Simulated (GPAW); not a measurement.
Planning a run of GPAW 26.7.0 on CsAuBr3 (I4/mmm). The input:

```python
import json
import numpy as np
from gpaw.mpi import world
from gpaw.response.g0w0 import G0W0

gw = G0W0('full.gpw',
    filename='gw',
    kpts=[0, 2],
    bands=(39, 43),
    ecut=39,
    nbands=188,
    integrate_gamma='WS',
    ppa=True)
gw.calculate()
res = {mode: {k: v for k, v in r.items() if k != 'sigma_eskwn'}
       for mode, r in gw.all_results.items()}

if world.rank == 0:
    with open('result.json', 'w') as f:
        json.dump(res, f, default=lambda x: x.tolist())
```

```sh
mpirun -n 8 gpaw python run.py
```

The stored states that it reads are on a 4×4×4 mesh. It takes space group I4/mmm (No. 139, tetragonal). Conventional cell: a = 7.759 Å, b = 7.759 Å, c = 11.308 Å, α = 90.00°, β = 90.00°, γ = 90.00°. Cs has 12 Br at 3.90 to 3.95 Å nearest. Au has 4 Br at 2.44 Å nearest. Nearest to Au lie 6 Br at 2.40 to 3.05 Å. Br has 2 Au at 2.44 to 3.05 Å and 4 Cs at 3.95 Å nearest. Nearest to Br lie 2 Au at 2.40 to 3.25 Å and 4 Cs at 3.90 Å. Farther neighbours and most contacts between anions are not listed.

Q: How long will it take on 8 MPI ranks of Arm Neoverse V1, shared host, and how much memory?

It took 11 min; on shared hardware allow 5.7 min to 23 min. Peak host memory was 7.8 GiB.

The screening grows as filled bands × empty bands × pairs of k points, times the square of the screening basis for the matrix.

[Paths, hosts, dates, memory and timing lines, banners, echoed tables and standing remarks are left out of the program output.]

[Logs are printed without paths, hosts, clocks, repeated set-up lines and the standing remarks that a program may print on its own settings, such as how far it seeks lower states.]

[Runs of the session that timed out or met a known fault of the program may be left out.]

[Hosts, paths, dates, database ids (printed as entryN), source tags and the programs' standing remarks are cut or masked in the printed files.]
